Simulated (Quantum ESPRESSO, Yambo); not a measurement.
# One-shot and iterated GW across 7 crystals

How far do iterated schemes move the gap beyond G0W0, and is the step the same for all crystals?

Gaps and energies not marked as measured are computed: Yambo 5.3.0, plane waves, norm-conserving files.

The database entry behind the starting cell differs from later determinations by our own check (0.1 to 0.3 % short, probably kX units), so it need not match the best structure at ambient conditions.

In doubt: a PseudoDojo file used here is known to give poor structures and forces (Quantum ESPRESSO, Yambo), which bears on pressures, cells, forces and phonons.

## (1) Method

Loops that did not settle are left out of this table. Each loop was run until the gap settled to 0.01 to 0.02 eV. evGW0 updates the levels in G alone, evGW those in G and W, QSGW levels and orbitals. Where a scheme ran at other bands or cutoff, its change from its own G0W0 step is added to the G0W0 column.

One of the inputs, for PtSeS (1T monolayer (Janus)):

```
HF_and_locXC
gw0
dyson
ppa
em1d
rim_cut
rim_w
RandQpts= 3000000
RandGvec= 100 RL
CUTGeo= "slab z"
RandGvecW= 9 RL
EXXRLvcs= 104 Ry
VXCRLvcs= 416 Ry
Chimod= "HARTREE"
% BndsRnXp
 1 | 73 |
%
NGsBlkXp= 5.5 Ry
% LongDrXp
 1 | 1 | 0 |
%
% GbndRnge
 1 | 73 |
%
DysSolver= "n"
ExtendOut
PPAPntXp= 27.21138 eV
% QPkrange
 1 | 7 | 15 | 29 |
%
```

## (2) The crystals

```
                                 crystal  space group  atoms     Å³/atom  start   mesh  bands  screening cutoff (eV)
            PtSeS (1T monolayer (Janus))         P3m1      3  a = 3.66 Å    PBE  6×6×1     73                   74.8
CF (chair-type functionalised monolayer)        P-3m1      4  a = 2.61 Å    PBE  9×9×1     71                  142.9
                        CuCl (Nantokite)        F-43m      2        19.7    PBE  4×4×4    138                  204.1
            CaClF (1T monolayer (Janus))         P3m1      3  a = 3.81 Å    PBE  6×6×1    100                  108.8
              LiBr (honeycomb monolayer)         P3m1      2  a = 4.24 Å    PBE  6×6×1    112                  108.8
            HgIBr (1T monolayer (Janus))         P3m1      3  a = 4.26 Å    PBE  6×6×1     98                   74.8
        Sb (buckled honeycomb monolayer)        P-3m1      2  a = 4.13 Å    PBE  6×6×1    120                  108.8
```

## (3) Gaps on the mesh

In eV.

```
                                 crystal  start  G0W0  evGW0
            PtSeS (1T monolayer (Janus))   1.68  2.87   3.12
CF (chair-type functionalised monolayer)   3.20  6.92   7.36
                        CuCl (Nantokite)   0.53  1.13   1.27
            CaClF (1T monolayer (Janus))   5.15  8.54   8.68
              LiBr (honeycomb monolayer)   5.27  9.69   9.91
            HgIBr (1T monolayer (Janus))   1.64  3.09   3.29
        Sb (buckled honeycomb monolayer)   1.31  2.10   2.26
```

## (4) Differences

```
treatment  crystals  mean change from G0W0 (eV)  least   most  mean change (% of the gap)
    evGW0         7                       +0.22  +0.14  +0.44                          +6
```

## (5) Outcome

- crystals: 7
- against G0W0: evGW0, +0.22 eV on average

What this shows: Against G0W0 the mean changes are +0.22 eV (evGW0). With W fixed, the step comes from the poles of G moving away from the gap. Relative to its gap, CuCl (Nantokite) responds most to evGW0: +0.14 eV on 1.13 eV. Vertex terms are left out. For PtSeS: with d states at the gap, one-shot GW leans hard on its start. For HgIBr, LiBr, PtSeS and Sb: the many-body steps are scalar-relativistic: spin-orbit coupling is not in them. For PtSeS: the runs have no spin polarisation. For a closed low-spin shell that is the natural state; where a d or f shell is open it is a constraint, and the gap is then not the crystal's own. For CuCl: a d shell, filled or nearly so, lies near the gap. One-shot GW converges very slowly in bands there, not always from below, and on a semilocal start the gap tends to come out low; starts rich in exact exchange can overshoot instead.

Measured cost of this study's runs, whether or not they are used above (PBE), on shared hosts:

| program | run | formula | atoms | k-mesh | cutoff | bands | hardware | runs | wall time |
| --- | --- | --- | --- | --- | --- | --- | --- | --- | --- |
| Quantum ESPRESSO's pw.x | SCF | various | 2 to 3 | 9×9×1 to 6×6×6 | 76 Ry to 104 Ry | – | 4 MPI ranks of Arm Neoverse V1 | 5 | 7.2 to 51 s each |
| Quantum ESPRESSO's pw.x | bands at fixed density | various | 2 to 3 | – | 76 Ry to 104 Ry | – | 4 MPI ranks of Arm Neoverse V1 | 5 | 5.6 to 28 s each |
| Quantum ESPRESSO's pw.x | states at fixed density | various | 2 to 3 | 6×6×1 to 4×4×4 | 76 Ry to 104 Ry | 73 to 138 | 4 MPI ranks of Arm Neoverse V1 | 5 | 9.2 to 47 s each |
| Quantum ESPRESSO's pw.x | cell relaxation | Sb; CaClF | 2 to 3 | 9×9×1 | 80 Ry to 84 Ry | – | 4 MPI ranks of Arm Neoverse V2 | 2 | 3 to 3.8 min each |
| Quantum ESPRESSO's pw.x | cell relaxation | LiBr; PtSeS | 2 to 3 | 9×9×1 | 74 Ry to 86 Ry | – | 4 MPI ranks of Arm Neoverse V1 | 2 | 2.2 to 6.1 min each |
| Quantum ESPRESSO's pw.x | SCF | CaClF | 3 | 9×9×1 | 72 Ry | – | 4 MPI ranks of Arm Neoverse V2 | 1 | 13 s |
| Quantum ESPRESSO's pw.x | bands at fixed density | CaClF | 3 | – | 72 Ry | – | 4 MPI ranks of Arm Neoverse V2 | 1 | 12 s |
| Quantum ESPRESSO's pw.x | states at fixed density | CaClF | 3 | 6×6×1 | 72 Ry | 100 | 4 MPI ranks of Arm Neoverse V2 | 1 | 24 s |
| Quantum ESPRESSO's pw.x | SCF | CF | 4 | 15×15×1 | 74 Ry | – | 8 MPI ranks of Arm Neoverse V1 | 1 | 8.4 s |
| Quantum ESPRESSO's pw.x | bands at fixed density | CF | 4 | – | 74 Ry | – | 8 MPI ranks of Arm Neoverse V1 | 1 | 3 s |
| Quantum ESPRESSO's pw.x | states at fixed density | CF | 4 | 9×9×1 | 74 Ry | 71 | 8 MPI ranks of Arm Neoverse V1 | 1 | 6.3 s |

Each time is that of one step. Some steps read the files of earlier runs, which need not all be listed here.

[Logs are printed without paths, hosts, clocks, repeated set-up lines and the standing remarks that a program may print on its own settings, such as how far it seeks lower states.]

[Left out beforehand: crystals with runaway screening, known faults of the files or negative or very small gaps, and measured values struck by readers.]

[Hosts, paths, dates, database ids (printed as entryN), source tags and the programs' standing remarks are cut or masked in the printed files.]

[This study's Quantum ESPRESSO runs used version 7.5.]
